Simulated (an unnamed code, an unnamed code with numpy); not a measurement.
**Th2TeN2: doping and the phonons**

Wanted: phonon shifts of Th2TeN2 against carrier density.

Calculated with the unnamed code; DFT PBEsol, scalar-relativistic, plane waves, PAW.

Most raw output is cut from this account.

## (1) The starting structure

It takes space group I4/mmm (No. 139, tetragonal). The conventional cell has a = 4.094 Å, b = 4.094 Å, c = 13.014 Å, α = 90.00°, β = 90.00°, γ = 90.00°. Nearest to Th lie 4 N at 2.38 Å and 5 Te at 3.54 to 4.48 Å and 9 Th at 3.79 to 4.09 Å. Te has 10 Th at 3.54 to 4.48 Å nearest. Nearest to N lie 4 Th at 2.38 Å. Farther neighbours and most contacts between anions are not listed.

## (2) The cell as tabulated

The cell keeps its given size, so that the results do not carry the functional's error in volume. The ions relax in it.

Input file input.yaml:

```yaml
crystal:
  lattice:
    - [-2.04695, 2.04695, 6.507]
    - [2.04695, -2.04695, 6.507]
    - [2.04695, 2.04695, -6.507]
  atoms:
    - { symbol: Th, position: [0.344, 0.344, 0.0] }
    - { symbol: Th, position: [0.656, 0.656, 0.0] }
    - { symbol: Te, position: [0.0, 0.0, 0.0] }
    - { symbol: "N", position: [0.25, 0.75, 0.5] }
    - { symbol: "N", position: [0.75, 0.25, 0.5] }
kpoints:
  mp_grid: { grid: [10, 10, 10] }
hamiltonian:
  xc: pbesol
scf:
  occupations: { method: gaussian, width: 0.02 }
output:
  forces: true
  stress: true
  eigenvalues: true
  populations: true
relax:
  adjacent_minimum: "off"
  f_tol: 0.001
  max_steps: 60
```

On the command line:

```sh
$ dft run input.yaml --threads 4 --pin off --max-ram 9216MiB --backend cpu --events-out ev --progress --plain --runs-dir out
```

Run time: 27 s. Hardware: 4 threads of Arm Neoverse V2, shared host; peak memory 0.63 GiB.

Relaxation path:

```tsv
step	energy less that of the first step (eV)	largest force component (eV/Å)
1	0.0000	2.4333
2	0.0520	2.8012
3	-0.2309	0.0418
4	-0.2310	0.0017
5	-0.2310	0.0017
6	-0.2310	0.0009
```

Relaxation step 2 was tried and not accepted.

The run keeps the 16 symmetry operations that it works with, so distortions that break them were not tested.

The atoms that moved most (Å):

```tsv
atom	dx	dy	dz	length
Th1	0.000	0.000	-0.093	0.093
Th2	0.000	0.000	0.093	0.093
```

The relaxed structure:

```xyz
5
Lattice="-2.0469 2.0469 6.5070 2.0469 -2.0469 6.5070 2.0469 2.0469 -6.5070" Properties=species:S:1:pos:R:3 pbc="T T T"
Th    0.0000    0.0000    4.3833
Th    0.0000    0.0000    8.6307
Te    0.0000    0.0000    0.0000
N     2.0469    0.0000    3.2535
N     0.0000    2.0469    3.2535
```

This step gave:

| Quantity | Value |
| --- | --- |
| free energy | -33780.0672 eV |
| pressure | -2.114 GPa |
| energy per atom | -6756.0134 eV |
| volume per atom | 21.81 Å³/atom |
| VBM k | 0, 0, 0 |
| CBM k | 0, 0, 0 |
| gap on the ground-state mesh | 1.570 eV |
| direct gap on the ground-state mesh | 1.570 eV |

The relaxation ends 46 meV an atom lower, with a largest force component of 8.9e-4 eV/Å.

## (3) Ground state, charge -0.2 e/cell

A self-consistent run at this geometry gives its density, potential and energy.

input.yaml, the sections that differ from step 2:

```yaml
crystal:
  lattice:
    - [-2.04695, 2.04695, 6.507]
    - [2.04695, -2.04695, 6.507]
    - [2.04695, 2.04695, -6.507]
  atoms:
    - { symbol: Th, position: [0.3368163338, 0.3368163338, 0.0] }
    - { symbol: Th, position: [0.6631836662, 0.6631836662, 0.0] }
    - { symbol: Te, position: [0.0, 0.0, 0.0] }
    - { symbol: "N", position: [0.25, 0.75, 0.5] }
    - { symbol: "N", position: [0.75, 0.25, 0.5] }
total_charge: -0.2
scf:
  occupations: { method: fermi_dirac, width: 0.026 }
  n_extra_bands: 11
# kpoints, hamiltonian, output: as in step 2
# relax: removed
```

Run time: 7.1 s. Hardware: 4 threads; peak memory 0.65 GiB.

Numbers from this step:

| Property | Result |
| --- | --- |
| free energy | -33777.2798 eV |
| energy at zero smearing | -33777.2762 eV |
| smearing term TS | 0.007231 eV |
| energy per atom | -6755.4552 eV |

Force by atom:

```tsv
atom	x (eV/Å)	y (eV/Å)	z (eV/Å)	size
Th1	0.000	0.000	0.149	0.149
Th2	0.000	0.000	-0.149	0.149
Te3	0.000	0.000	0.000	0.000
N4	0.000	0.000	0.000	0.000
N5	0.000	0.000	0.000	0.000
```

Forces of up to 0.15 eV/Å remain, so this geometry is not at rest at this level.

## (4) Phonons, charge -0.2 e/cell

The force constants come from the linear response of the density to a displacement.

Edit input.yaml of step 3 so:

```diff
@@ -20,5 +20,4 @@
 output:
-  forces: true
-  stress: true
   eigenvalues: true
-  populations: true
+phonons:
+  method: dfpt
```

It took 2.6 min on 4 threads; peak memory 2.7 GiB; 10 min of CPU time.

This step gave:

* point group: 4/mmm

## (5) Ground state, charge -0.05 e/cell

Edit input.yaml of step 4 so:

```diff
@@ -11,3 +11,3 @@
     - { symbol: "N", position: [0.75, 0.25, 0.5] }
-total_charge: -0.2
+total_charge: -0.05
 kpoints:
@@ -20,4 +20,5 @@
 output:
+  forces: true
+  stress: true
   eigenvalues: true
-phonons:
-  method: dfpt
+  populations: true
```

Wall time 6.8 s (4 threads); peak memory 0.65 GiB.

## (6) Phonons, charge -0.05 e/cell

Edit input.yaml of step 5 so:

```diff
@@ -20,5 +20,4 @@
 output:
-  forces: true
-  stress: true
   eigenvalues: true
-  populations: true
+phonons:
+  method: dfpt
```

Wall time 2.6 min (4 threads); peak memory 2.7 GiB.

## (7) Ground state, charge 0 e/cell

Edit input.yaml of step 6 so:

```diff
@@ -11,3 +11,2 @@
     - { symbol: "N", position: [0.75, 0.25, 0.5] }
-total_charge: -0.05
 kpoints:
@@ -20,4 +19,5 @@
 output:
+  forces: true
+  stress: true
   eigenvalues: true
-phonons:
-  method: dfpt
+  populations: true
```

Elapsed: 6 s, on 4 threads; peak memory 0.64 GiB; 23 s of CPU time.

At this level the gap is 1.57 eV on the k-mesh of the self-consistent run, which can miss the band edges.

## (8) Phonons, charge 0 e/cell

Edit input.yaml of step 7 so:

```diff
@@ -19,5 +19,4 @@
 output:
-  forces: true
-  stress: true
   eigenvalues: true
-  populations: true
+phonons:
+  method: dfpt
```

The job ended after 2.4 min (4 threads; peak memory 2.7 GiB; 9.3 min of CPU time).

## (9) Ground state, charge 0.05 e/cell

Edit input.yaml of step 8 so:

```diff
@@ -11,2 +11,3 @@
     - { symbol: "N", position: [0.75, 0.25, 0.5] }
+total_charge: 0.05
 kpoints:
@@ -19,4 +20,5 @@
 output:
+  forces: true
+  stress: true
   eigenvalues: true
-phonons:
-  method: dfpt
+  populations: true
```

The job ended after 6.4 s (4 threads; peak memory 0.65 GiB).

## (10) Phonons, charge 0.05 e/cell

Edit input.yaml of step 9 so:

```diff
@@ -20,5 +20,4 @@
 output:
-  forces: true
-  stress: true
   eigenvalues: true
-  populations: true
+phonons:
+  method: dfpt
```

Wall time 2.5 min (4 threads); peak memory 2.7 GiB.

## (11) Ground state, charge 0.2 e/cell

Edit input.yaml of step 10 so:

```diff
@@ -11,3 +11,3 @@
     - { symbol: "N", position: [0.75, 0.25, 0.5] }
-total_charge: 0.05
+total_charge: 0.2
 kpoints:
@@ -20,4 +20,5 @@
 output:
+  forces: true
+  stress: true
   eigenvalues: true
-phonons:
-  method: dfpt
+  populations: true
```

It took 6.7 s on 4 threads; peak memory 0.65 GiB.

## (12) Phonons, charge 0.2 e/cell

Edit input.yaml of step 11 so:

```diff
@@ -20,5 +20,4 @@
 output:
-  forces: true
-  stress: true
   eigenvalues: true
-  populations: true
+phonons:
+  method: dfpt
```

Run time: 2.5 min. Hardware: 4 threads; peak memory 2.7 GiB; 9.5 min of CPU time.

## (13) The series

This step: DFT PBEsol, scalar-relativistic, plane waves, PAW (unnamed code with numpy post-processing).

At the cell of the ground state; adiabatic phonons, no LO-TO term. Series, by row:

```tsv
cell charge x on a uniform background (positive: holes) (e/cell)	carriers (cm^-3)	pressure change (GPa)	gap between the band sets (eV)	Fermi level - valence top (eV)	largest force component (eV/Å)	highest Γ mode (cm⁻¹)	lowest optical Γ mode (cm⁻¹)	lowest mode off Γ (cm⁻¹)
-0.2	1.83e21	-0.985	1.613	1.802	0.1487	521.5	59.9	-
-0.05	4.58e20	-0.245	1.58	1.704	0.0517	525	59.9	-
0	0	0	1.57	-	9.00e-4	525.6	59.5	-
0.05	4.58e20	0.301	1.588	-0.0948	0.0225	524.6	61.3	-
0.2	1.83e21	1.248	1.642	-0.3418	0.1283	522.3	64.6	-
```

Table of frequency by cell charge x on a uniform background (positive: holes):

```tsv
cell charge x on a uniform background (positive: holes) (e/cell)	highest Γ mode (cm⁻¹)	lowest optical Γ mode (cm⁻¹)
-0.200	522	59.9
-0.050	525	59.9
0.000	526	59.5
0.050	525	61.3
0.200	522	64.6
```

## (14) Summary of results

| Item | Value |
| --- | --- |
| cell charge x on a uniform background (positive: holes) (e/cell), first and last | -0.2 and 0.2 |
| pressure change (GPa), first and last | -0.985 and 1.248 |
| gap between the band sets (eV), first and last | 1.613 and 1.642 |
| Fermi level - valence top (eV), first and last | 1.802 and -0.3418 |
| largest force component (eV/Å), first and last | 0.1487 and 0.1283 |
| highest Γ mode (cm⁻¹), first and last | 521.5 and 522.3 |
| lowest optical Γ mode (cm⁻¹), first and last | 59.9 and 64.6 |

What this shows: With electrons at 1.8e21 cm⁻³ the highest zone-centre frequency falls by 0.8 %. With holes at 1.8e21 cm⁻³ the highest zone-centre frequency falls by 0.6 %. The highest zone-centre frequency goes from 526 to 522 cm⁻¹ at the last point. Frequencies are ranked by size, not followed by pattern, so where modes cross a single mode can soften far more than these figures show. In the members of the series only the zone centre was solved for the phonons. The ions stay at the places of the neutral crystal. The added charge is neutralised by a uniform background, so no dopant atoms are present, and the pressure of such a cell depends on that convention. Spin–orbit coupling is left out, which can shift and split bands of the heavier elements.

[Launcher and loader lines and one remark on files are left out of these logs.]

[Logs are printed without paths, hosts, clocks, repeated set-up lines and the standing remarks that a program may print on its own settings, such as how far it seeks lower states.]

[Hosts, paths, dates, database ids (printed as entryN), source tags and the programs' standing remarks are cut or masked in the printed files.]
